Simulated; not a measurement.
**Ta2O5 (Pmmm): the G0W0 gap against the k mesh**

Aim: the G0W0 gap of Ta2O5 (Pmmm) on a series of meshes, at fixed bands and cutoff.

Method: G0W0 on LDA, plane waves, PAW; PAW set soft_1.

### Step 1. Set-up

It takes space group Pmmm (No. 47, orthorhombic). The conventional cell has a = 3.677 Å, b = 3.897 Å, c = 6.217 Å, α = 90.00°, β = 90.00°, γ = 90.00°. Nearest to Ta lie 6 O at 1.95 to 2.15 Å. Ta has 6 O at 1.84 to 2.00 Å nearest. O has 3 Ta at 2.00 to 2.15 Å nearest. Nearest to O lie 2 Ta at 1.95 Å. O has 2 Ta at 1.84 Å nearest. O has 2 Ta at 1.95 Å nearest. Farther neighbours and most contacts between anions are not listed.

Geometry: measured cell, ions relaxed with LDA. The runs that relaxed it are not among those shown. Spin-orbit coupling is left out unless a step names it.

### Step 2. The 4×4×2 mesh

G0W0 replaces the xc potential by the self-energy, built once from these orbitals. Only a window of levels is corrected, while the sums run over the empty bands that the input names. This step takes PAW set soft_1 files.

Contents of input.yaml:

```yaml
crystal:
  lattice:
    - [3.677, 0.0, 0.0]
    - [0.0, 3.897, 0.0]
    - [0.0, 0.0, 6.217]
  atoms:
    - { symbol: Ta, position: [0.5, 0.0, 0.5] }
    - { symbol: Ta, position: [0.0, 0.0, 0.0] }
    - { symbol: O, position: [0.0, 0.0, 0.3219126261] }
    - { symbol: O, position: [0.0, 0.0, 0.6780873739] }
    - { symbol: O, position: [0.5, 0.5, 0.5] }
    - { symbol: O, position: [0.5, 0.0, 0.0] }
    - { symbol: O, position: [0.0, 0.5, 0.0] }
kpoints:
  mp_grid: { grid: [4, 4, 2] }
hamiltonian:
  xc: lda
  pseudopotentials: { kind: paw, paw: { folder: soft_1 }, xc_functional: pbe }
scf:
  occupations: { method: fixed }
gw:
  n_empty_bands: 202
  ecut_chi: 100
  qp_bands: [v2, c2]
  qp_kpoints: band_edges
  screening: { model: contour_deformation }
```

Started as:

```console
> dft run input.yaml --threads 3 --pin off --max-ram 92160MiB --backend cuda --events-out ev --progress --plain --runs-dir out --devices 1 --max-vram 13GiB
```

Numbers of over 12 decimals in the logs are rounded to 6 here.

The program printed:

```text
GPUs: using 1 of 1 available (devices: 1).
Engine: dft, x86_64-unknown-linux-gnu
Pseudopotentials: kind: paw
Pseudopotential: Ta, paw, valence charge 13, recommended cutoff 420 eV (normal), soft_1/Ta.paw
Pseudopotential: O, paw, valence charge 6, recommended cutoff 420 eV (normal), soft_1/O.paw
Functional definition: SPW92
  exchange = slater_x
  correlation = pw_c
device memory: the entry about to start is reckoned to put 1.3 GiB on a device that reports 35.7 GiB free (of which the cap on the GPU budget leaves the run 13.0 GiB)
GPU FFT provider: cuFFT
GPU libraries: cuBLAS 13.8.2, cuFFT 12.4.0, cuSOLVER 12.3.4
Crystal: 7 atoms, lattice volume = 89.085 Å³
Basis set: ecut = 420 eV, 1749 PW (Γ)
Bands: 35, of which v1, the nominal top of the filled ones, is band 28 counted from 1 (27 counted from 0)
Symmetry: 8 space group operations
Space group: Pmmm (ITA 47), of the structure as read, at distance tolerance 4.5e-5 Å
k-points: 18 of 32
Non-local potential: Ta, projectors of the file, l = 0: 3, l = 1: 2, l = 2: 2, l = 3: 1
Non-local potential: O, projectors of the file, l = 0: 2, l = 1: 2, l = 2: 1
PAW form: soft (Blöchl's): semilocal exchange-correlation on the pseudo side does not see the compensation charge
PAW frozen core: Ta, regenerated for the run's functional, and the local potential with it (the file was generated under x = pbe(κ = 0.804, μ = 0.219515), c = pbe(β = 0.066725))
PAW frozen core: O, regenerated for the run's functional, and the local potential with it (the file was generated under x = pbe(κ = 0.804, μ = 0.219515), c = pbe(β = 0.066725))
PAW one-centre angular grid: Ta, 590 points (default); XC on 64 Gauss nodes
PAW one-centre angular grid: O, 110 points (default); XC on 64 Gauss nodes
Initial density: superposition of atomic densities (chi_scale 0.1, normalization cell, long waves kept (reshape's long-wave potential 0.02 eV rms))
Initial wavefunctions: pseudopotential atomic-orbital guess
GPU buffer pool allocated for 30375 grid points (all kernels)
GPU transforms: local potential and band sums: pruned to the plane-wave sphere, on 25×27×45
Functional: x = slater, c = lda
SCF iter   1: F=—  HF=-22149.410162 eV  |F-HF|=—  |Δ(HF+E_count)|=         —  Δρ=7.26e-2  dr2=4.81e0  ethr=3.10e-3  ⟨swp⟩=3.9  Hψ=2257  notcnv=0  defer=51
preconditioner: auto → Resta (q_TF=auto, 2.525 Å⁻¹)  ε∞=5.9  [insulator: Δε(μ)=2.418 eV  Ē_g=11.243 eV  n_scr=20 (ndim 8)  ℏωp=24.9 eV  f_vac=0.012  ε∞_Penn≈5.9]
SCF iter   2: F=—  HF=-22148.415034 eV  |F-HF|=—  |Δ(HF+E_count)|=   9.95e-1  Δρ=3.79e-2  dr2=9.63e-1  ethr=3.10e-3  ⟨swp⟩=2.0  Hψ=1174  notcnv=0  defer=67
SCF iter   3: F=—  HF=-22148.179547 eV  |F-HF|=—  |Δ(HF+E_count)|=   2.35e-1  Δρ=1.63e-2  dr2=2.83e-1  ethr=1.72e-3  ⟨swp⟩=2.0  Hψ=855  notcnv=0  defer=81
SCF iter   4: F=—  HF=-22148.109517 eV  |F-HF|=—  |Δ(HF+E_count)|=   7.00e-2  Δρ=4.53e-3  dr2=1.89e-2  ethr=5.05e-4  ⟨swp⟩=2.3  Hψ=1058  notcnv=0  defer=86
SCF iter   5: F=—  HF=-22148.108281 eV  |F-HF|=—  |Δ(HF+E_count)|=   1.24e-3  Δρ=2.90e-3  dr2=6.28e-3  ethr=3.38e-5  ⟨swp⟩=2.0  Hψ=1049  notcnv=0  defer=90
SCF iter   6: F=—  HF=-22148.107583 eV  |F-HF|=—  |Δ(HF+E_count)|=   6.98e-4  Δρ=6.67e-4  dr2=5.31e-4  ethr=1.12e-5  ⟨swp⟩=2.0  Hψ=959  notcnv=0  defer=90
SCF iter   7: F=—  HF=-22148.107664 eV  |F-HF|=—  |Δ(HF+E_count)|=   8.06e-5  Δρ=5.57e-4  dr2=2.57e-4  ethr=9.47e-7  ⟨swp⟩=2.0  Hψ=950  notcnv=0  defer=75
SCF iter   8: F=—  HF=-22148.107619 eV  |F-HF|=—  |Δ(HF+E_count)|=   4.47e-5  Δρ=1.47e-4  dr2=2.28e-5  ethr=4.59e-7  ⟨swp⟩=2.0  Hψ=871  notcnv=0  defer=38
SCF iter   9: F=—  HF=-22148.107616 eV  |F-HF|=—  |Δ(HF+E_count)|=   2.93e-6  Δρ=4.34e-5  dr2=1.91e-6  ethr=4.08e-8  ⟨swp⟩=2.0  Hψ=891  notcnv=0  defer=37
SCF iter  10: F=—  HF=-22148.107616 eV  |F-HF|=—  |Δ(HF+E_count)|=   2.95e-7  Δρ=1.60e-5  dr2=2.48e-7  ethr=3.41e-9  ⟨swp⟩=2.0  Hψ=816  notcnv=0  defer=37
[...]
device memory: the entry about to start is reckoned to put 0.4 GiB on a device that reports 42.8 GiB free (of which the cap on the GPU budget leaves the run 13.0 GiB)
NSCF: frozen V_eff on 1 k-points
SCF converged after 12 iterations
Free energy (F): -22148.107616 eV
Harris-Foulkes:  -22148.107616 eV  (|F-HF|=5.35e-10)
Internal energy: -22148.107616 eV  (E = F + TS)
E sigma→0 (E₀):  -22148.107616 eV
Fermi energy:    8.740122 eV
--- Per-component energies (eV) ---
  E_band       = -497.280400
  E_kinetic    = 1609.278467
  E_local      = -3731.176799  (includes V_loc(G=0)·N_el)
  E_nonlocal   = 264.881191
  E_hartree    = 1355.055344
  E_xc         = -982.159590
  E_vxc        = -911.881725  (∫ρ·V_xc dr)
  E_paw        = -16875.547024  (= ΣΔE_a)
  E_vpaw       = -438.495924  (= ΣTr[D̂ρ^β])
  E_aug_tail   = 0.004152  (compensation charges beyond the density's cutoff)
  E_ewald      = -3789.445958
  E_core_change = 1.002601  (= ΣΔE_core)
  E_smearing   = -0.000000  (= −TS)
  E_closure    = 0.000000  (closes the sum)
  Σ components = -22148.107616   (vs F -22148.107616, Δ=0.00e0)
--- Band table (eV; the first three rows and the last of 18) ---
  k-point 0: bands = [... 24 lower, 7.2069, 7.8752, 7.8795, 8.0694, 9.0353, 9.4857, 9.9023, 10.8133, ... 3 higher]
  k-point 1: bands = [... 24 lower, 6.6778, 7.4276, 7.8492, 8.0648, 9.5044, 9.9516, 10.2189, 10.9535, ... 3 higher]
  k-point 2: bands = [... 24 lower, 6.5997, 7.2269, 7.4380, 7.7676, 9.1780, 10.8417, 11.0853, 11.2278, ... 3 higher]
  k-point 17: bands = [... 24 lower, 5.5425, 6.2569, 7.8494, 8.7401, 9.5806, 12.0074, 12.1177, 12.9439, ... 3 higher]
--- G₀W₀: contour deformation, 9 samples at zero and on the imaginary axis and 1 off it, 32 q-points, 202 empty bands' worth ---
  eigenvalues of the whole cell's RPA ε∞ on this k-mesh (on a slab, of 1 + 4πα/V) = 6.9001, 7.4760, 12.2950; static W/v taken at q = 0 is 0.116899
  gw.qp_kpoints: band_edges: 12 of 18 stored k-points solved, in 1 pass; an edge of the gap read off the rows below is read off those points alone
    valence top: of the k-points left out ik 11 came nearest to being solved in a further pass, in band 28 (counted from 1, as in the quasiparticle table): it holds the edge there only if its correction is more favourable than any solved in that band by at least 0.556 eV; those differ by 0.104 eV
    conduction bottom: of the k-points left out ik 15 came nearest to being solved in a further pass, in band 29 (counted from 1, as in the quasiparticle table): it holds the edge there only if its correction is more favourable than any solved in that band by at least 0.579 eV; those differ by 0.111 eV
  `?` marks the rows in doubt; gw_qp.tsv's column doubts and the gw_qp event give each row's grounds
    ik  band        ε_KS         Σx   Σc(E_QP)       V_xc       Z   E_QP_lin       E_QP  E_QP is
     0    27      7.8795   -26.0643     4.6756   -21.3411  0.6796     7.8319     7.8319  root
     0    28      8.0694   -26.2118     4.9858   -21.1083  0.6682     7.9491     7.9517  root
     0    29      9.0353   -11.1342    -5.3294   -17.4170  0.7210     9.9670     9.9887  root
     0    30      9.4857   -13.4201    -4.8163   -19.2982  0.7372    10.5200    10.5475  root
     1    27      7.8492   -27.6852     4.8403   -22.7107  0.6959     7.7113     7.7150  root
     1    28      8.0648   -26.2122     4.9901   -21.1038  0.6685     7.9437     7.9465  root
     1    29      9.5044   -13.4404    -4.8517   -19.3564  0.7362    10.5418    10.5687  root
     1    30      9.9516   -13.2234    -5.2885   -19.5022  0.6884    10.9045    10.9418  root
     2    27      7.4380   -26.7376     4.7940   -21.9058  0.6832     7.4003     7.4002  root
     2    28      7.7676   -25.6502     4.6718   -20.9320  0.6881     7.7181     7.7211  root
     2    29      9.1780   -11.1617    -5.4220   -17.5457  0.7172    10.1148    10.1400  root
     2    30     10.8417   -13.3165    -5.0860   -19.6181  0.7395    12.0145    12.0573  root
     4    27      7.5056   -27.3785     4.8024   -22.5633  0.6983     7.4929     7.4929  root
     4    28      7.9649   -25.8748     4.8414   -20.9889  0.6782     7.9201     7.9203  root
[...]
8    28      7.9824   -25.6416     5.0140   -20.4985  0.6567     7.8742     7.8534  root ?
[...]
16    30     12.0768   -15.2522    -5.3794   -21.7342  0.6728    13.1628    13.1794  root
    17    27      7.8494   -25.9778     4.8640   -21.0783  0.6760     7.8139     7.8139  root
    17    28      8.7401   -26.4093     4.9726   -21.3700  0.6792     8.6729     8.6734  root
    17    29      9.5806   -12.7095    -5.8034   -19.5674  0.6926    10.5963    10.6351  root
    17    30     12.0074   -15.9362    -5.0655   -22.1947  0.7142    13.1618    13.2004  root
```

It took 36 s on 1 × NVIDIA H100 80GB HBM3 (shared by 6 runs) with 3 threads of AMD EPYC 7R13 (Zen 3), shared host; peak memory 1.3 GiB.

Reading the cycles: dr2 is the Hartree energy of the density residual (eV), the measure of convergence; HF is the Harris–Foulkes estimate of the energy, which meets the free energy F at convergence.

Numbers from this step:

- bands summed: 230
- RPA ε∞ on this mesh (eigenvalues): 6.900, 7.476, 12.30
- plane waves in the screening matrix: 193
- q-points in the mesh: 32
- G0W0 gap on the mesh: 1.241 eV
- k of the valence top: -0.5, -0.5, 0
- k of the conduction bottom: -0.5, 0, 0
- starting gap on the mesh: 0.1975 eV
- Z at the valence top: 0.6793
- Z at the conduction bottom: 0.7334
- least direct G0W0 gap on the computed points: 1.389 eV

The gap on the mesh goes from 0.20 eV to 1.24 eV, a correction of +1.04 eV. Between the two edge states, bare exchange in place of the xc potential would open the gap by 10.70 eV, and correlation takes back 9.66 eV.

### Step 3. The 4×4×4 mesh

Only the mesh changes. It samples the long-range screening, which converges on its own terms.

Changes to input.yaml since step 2:

```diff
@@ -14,3 +14,3 @@
 kpoints:
-  mp_grid: { grid: [4, 4, 2] }
+  mp_grid: { grid: [4, 4, 4] }
 hamiltonian:
```

The program printed:

```text
GPUs: using 1 of 1 available (devices: 1).
[...]
GPU FFT provider: cuFFT
GPU libraries: cuBLAS 13.8.2, cuFFT 12.4.0, cuSOLVER 12.3.4
Crystal: 7 atoms, lattice volume = 89.085 Å³
Basis set: ecut = 420 eV, 1749 PW (Γ)
Bands: 35, of which v1, the nominal top of the filled ones, is band 28 counted from 1 (27 counted from 0)
[... 1 set-up line as in the run before ...]
[...]
k-points: 27 of 64
[...]
GPU buffer pool allocated for 30375 grid points (all kernels)
[...]
SCF iter   1: F=—  HF=-22149.435309 eV  |F-HF|=—  |Δ(HF+E_count)|=         —  Δρ=7.23e-2  dr2=4.78e0  ethr=3.10e-3  ⟨swp⟩=4.1  Hψ=3222  notcnv=0  defer=97
[...]
SCF iter  12: F=-22148.142793 eV  HF=-22148.142793 eV  |F-HF|=6.18e-10  |Δ(HF+E_count)|=   4.75e-8  Δρ=2.13e-6  dr2=4.97e-9  ethr=1.79e-10  ⟨swp⟩=1.0  Hψ=2406  notcnv=0
SCF 1 converged in 12 iterations: F = -22148.142793 eV  dr2 = 4.97e-9
[...]
0    28      8.0730   -26.2077     4.9679   -21.0939  0.6841     7.9239     7.9272  root
     0    29      9.0395   -11.2149    -5.2383   -17.4134  0.7383     9.9986     9.9996  root
     0    30      9.4907   -13.4056    -4.8189   -19.2959  0.7505    10.5593    10.5621  root
     3    27      7.4230   -26.6884     4.7005   -21.9444  0.7054     7.3795     7.3795  root
     3    28      7.7608   -25.5533     4.5997   -20.8868  0.6931     7.6939     7.6941  root
     3    29      9.1823   -11.2412    -5.3379   -17.5431  0.7337    10.1468    10.1462  root
     3    30     10.8456   -13.3503    -5.0361   -19.6157  0.7600    12.0654    12.0750  root
[...]
18    27      7.4963   -27.8608     4.9280   -22.7309  0.7044     7.2834     7.2945  root ?
[...]
26    27      7.8442   -25.9725     4.8436   -21.0758  0.6901     7.7909     7.7911  root
    26    28      8.7417   -26.4163     4.9562   -21.3691  0.6934     8.6498     8.6507  root
    26    29      9.5867   -12.7382    -5.7883   -19.5678  0.7099    10.6333    10.6279  root
    26    30     12.0101   -15.9279    -5.0703   -22.1893  0.7302    13.2024    13.2013  root
[key lines of the parts left out:]
SCF converged after 12 iterations
Free energy (F): -22148.142793 eV
Fermi energy:    8.741737 eV
```

The job ended after 26 s (1 × NVIDIA H100 80GB HBM3 (shared by 6 runs) with 3 threads; peak memory 1.4 GiB; 39 s of CPU time).

This step gave:

```yaml
bands_summed: 230
rpa_eps_infinity_on_this_mesh_eigenvalues: 5.868, 7.197, 10.99
plane_waves_in_the_screening_matrix: 193
q_points_in_the_mesh: 64
g0w0_gap_on_the_mesh: 1.282 eV
k_of_the_valence_top: -0.5, -0.5, -0.5
k_of_the_conduction_bottom: -0.5, 0, 0
starting_gap_on_the_mesh: 0.2014 eV
z_at_the_valence_top: 0.6934
z_at_the_conduction_bottom: 0.7470
least_direct_g0w0_gap_on_the_computed_points: 1.411 eV
```

Against the run with 4×4×2 mesh, 202 empty bands, screening to 100 eV, PAW set soft_1 files, the gap moves by +0.04 eV. A band edge is found at another k point on this mesh.

### Step 4. The 6×6×4 mesh

Changes to input.yaml since step 3:

```diff
@@ -14,3 +14,3 @@
 kpoints:
-  mp_grid: { grid: [4, 4, 4] }
+  mp_grid: { grid: [6, 6, 4] }
 hamiltonian:
```

The program printed:

```text
GPUs: using 1 of 1 available (devices: 1).
[...]
GPU FFT provider: cuFFT
GPU libraries: cuBLAS 13.8.2, cuFFT 12.4.0, cuSOLVER 12.3.4
Crystal: 7 atoms, lattice volume = 89.085 Å³
Basis set: ecut = 420 eV, 1749 PW (Γ)
Bands: 35, of which v1, the nominal top of the filled ones, is band 28 counted from 1 (27 counted from 0)
[... 1 set-up line as in the run before ...]
[...]
k-points: 48 of 144
[...]
36    27      7.4829   -27.8095     4.8605   -22.7327  0.7204     7.2617     7.2666  root ?
[...]
47    27      7.8370   -25.9698     4.8302   -21.0785  0.7015     7.7758     7.7759  root
    47    28      8.7303   -26.4102     4.9394   -21.3719  0.7046     8.6310     8.6315  root
    47    29      9.5972   -12.7489    -5.7628   -19.5648  0.7214    10.6706    10.6504  root
    47    30     12.0214   -15.9533    -5.0322   -22.1871  0.7441    13.2449    13.2229  root
[key lines of the parts left out:]
SCF converged after 12 iterations
Free energy (F): -22148.176122 eV
Fermi energy:    8.730341 eV
```

The job ended after 2.2 min (1 × NVIDIA H100 80GB HBM3 (shared by 6 runs) with 3 threads; peak memory 1.8 GiB).

This step gave:

```yaml
bands_summed: 230
rpa_eps_infinity_on_this_mesh_eigenvalues: 5.891, 6.957, 8.901
plane_waves_in_the_screening_matrix: 193
g0w0_gap_on_the_mesh: 1.312 eV
k_of_the_valence_top: -0.5, -0.5, 0
k_of_the_conduction_bottom: -0.5, 0, 0
starting_gap_on_the_mesh: 0.2228 eV
least_direct_g0w0_gap_on_the_computed_points: 1.449 eV
```

Against the run with 4×4×4 mesh, 202 empty bands, screening to 100 eV, PAW set soft_1 files, the gap moves by +0.03 eV, while the start moved by +0.02 eV. A band edge is found at another k point on this mesh.

### Step 5. The 8×6×4 mesh

Changes to input.yaml since step 4:

```diff
@@ -14,3 +14,3 @@
 kpoints:
-  mp_grid: { grid: [6, 6, 4] }
+  mp_grid: { grid: [8, 6, 4] }
 hamiltonian:
```

The program printed:

```text
GPUs: using 1 of 1 available (devices: 1).
[...]
GPU FFT provider: cuFFT
GPU libraries: cuBLAS 13.8.2, cuFFT 12.4.0, cuSOLVER 12.3.4
Crystal: 7 atoms, lattice volume = 89.085 Å³
Basis set: ecut = 420 eV, 1749 PW (Γ)
Bands: 35, of which v1, the nominal top of the filled ones, is band 28 counted from 1 (27 counted from 0)
[... 1 set-up line as in the run before ...]
[...]
k-points: 60 of 192
[...]
48    27      7.4831   -27.8097     4.8588   -22.7327  0.7214     7.2608     7.2649  root ?
[...]
59    27      7.8370   -25.9691     4.8290   -21.0785  0.7025     7.7752     7.7754  root
    59    28      8.7303   -26.4093     4.9379   -21.3719  0.7059     8.6302     8.6307  root
    59    29      9.5972   -12.7524    -5.7597   -19.5648  0.7224    10.6724    10.6498  root
    59    30     12.0213   -15.9609    -5.0253   -22.1871  0.7455    13.2469    13.2222  root
[key lines of the parts left out:]
SCF converged after 12 iterations
Free energy (F): -22148.176517 eV
Fermi energy:    8.730274 eV
```

It took 3 min on 1 × NVIDIA H100 80GB HBM3 (shared by 6 runs) with 3 threads; peak memory 2 GiB; 5.8 min of CPU time.

Numbers from this step:

```
bands summed                                 : 230
RPA ε∞ on this mesh (eigenvalues)            : 5.894, 6.944, 8.816
plane waves in the screening matrix          : 193
G0W0 gap on the mesh                         : 1.313 eV
k of the valence top                         : -0.5, -0.5, -0.5
k of the conduction bottom                   : -0.5, 0, 0
starting gap on the mesh                     : 0.2228 eV
least direct G0W0 gap on the computed points : 1.450 eV
```

Against the run with 6×6×4 mesh, 202 empty bands, screening to 100 eV, PAW set soft_1 files, the gap moves by +0.0004 eV. A band edge is found at another k point on this mesh.

### Step 6. The meshes together

Times are wall times on 1 × NVIDIA H100 80GB HBM3 (shared by 6 runs) with 3 threads of AMD EPYC 7R13 (Zen 3), shared host, good to a factor of about two.

```tsv
mesh	points	irreducible	start (eV)	G0W0 (eV)	shift (eV)	RPA ε∞ (mean)	time
4×4×2	32	18	0.198	1.241	+1.044	8.89	36 s
4×4×4	64	27	0.201	1.282	+1.081	8.02	26 s
6×6×4	144	48	0.223	1.312	+1.090	7.25	2.2 min
8×6×4	192	60	0.223	1.313	+1.090	7.22	3 min
```

### Step 7. Summary of results

| Property | Result |
| --- | --- |
| 4×4×2 | 1.241 eV (shift +1.044) |
| 4×4×4 | 1.282 eV (shift +1.081) |
| 6×6×4 | 1.312 eV (shift +1.090) |
| 8×6×4 | 1.313 eV (shift +1.090) |
| settings | LDA start, 202 empty bands, 100 eV |

**Reading.** The shift is +1.04 eV on 4×4×2 and +1.09 eV on 8×6×4. On 8×6×4 the edges lie at (0.500, 0.500, 0.500) and (0.500, 0.000, 0.000), on 6×6×4 at (0.500, 0.500, 0.000) and (0.500, 0.000, 0.000), so these two shifts belong to different pairs of states. The RPA ε∞ (mean) ranges from 7.22 to 8.89 and ends at 7.22; the coarsest mesh overstates it. From 32 to 192 points the time grows 5.0-fold. Bands and cutoff are modest here, so the values stand off the basis limit. The 8×6×4 mesh is coarse for this cell (its supercell is 23 Å along the shortest edge). The RPA ε∞ on it, from the LDA start, is 5.89, 6.94 and 8.82; such meshes misread the long-range screening, most where the gap is narrow. The many-body steps are scalar-relativistic: spin-orbit coupling is not in them.

[Paths, hosts, dates, memory and timing lines, banners, echoed tables and standing remarks are left out of the program output.]

[Logs are printed without paths, hosts, clocks, repeated set-up lines and the standing remarks that a program may print on its own settings, such as how far it seeks lower states.]

[Runs of the session that timed out or met a known fault of the program may be left out.]

[Cells called generated may have been cut or substituted from an entry of the Crystallography Open Database or the Materials Project.]

[Hosts, paths, dates, database ids (printed as entryN), source tags and the programs' standing remarks are cut or masked in the printed files.]
